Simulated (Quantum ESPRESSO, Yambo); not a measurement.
Planning a run of Quantum ESPRESSO 7.5 on BN (R3m). The input:

```
&control
  calculation = 'nscf'
  prefix = 'x'
  outdir = 'o'
  pseudo_dir = 'pseudo'
/
&system
  ibrav = 0
  nat = 2
  ntyp = 2
  ecutwfc = 72.0
  nbnd = 58
  force_symmorphic = .true.
/
&electrons
  conv_thr = 1e-9
  electron_maxstep = 80
  diago_full_acc = .true.
  diago_thr_init = 5e-6
/
ATOMIC_SPECIES
  B 10.81 B.upf
  N 14.007 N.upf
CELL_PARAMETERS angstrom
  1.2511217832 0.7223354983 3.3729344033
  -1.2511217832 0.7223354983 3.3729344033
  -0.0000000000 -1.4446709967 3.3729344033
ATOMIC_POSITIONS crystal
  B 0.9996712000 0.9996712000 0.9996712000
  N 0.3327618000 0.3327618000 0.3327618000
K_POINTS automatic
  10 10 10 0 0 0
```

```sh
OMP_NUM_THREADS=1 mpirun -n 4 pw.x -nk 4 -in pw.in > pw.out
```

Q: Estimate wall time and host memory on 4 MPI ranks of Arm Neoverse V1, shared host.

It took 20 s; on shared hardware allow 10 s to 40 s. Peak host memory was 0.2 GiB.

[Paths, hosts, dates, memory and timing lines, banners, echoed tables and standing remarks are left out of the program output.]

[Logs are printed without paths, hosts, clocks, repeated set-up lines and the standing remarks that a program may print on its own settings, such as how far it seeks lower states.]

[Runs of the session that timed out or met a known fault of the program may be left out.]

[Hosts, paths, dates, database ids (printed as entryN), source tags and the programs' standing remarks are cut or masked in the printed files.]
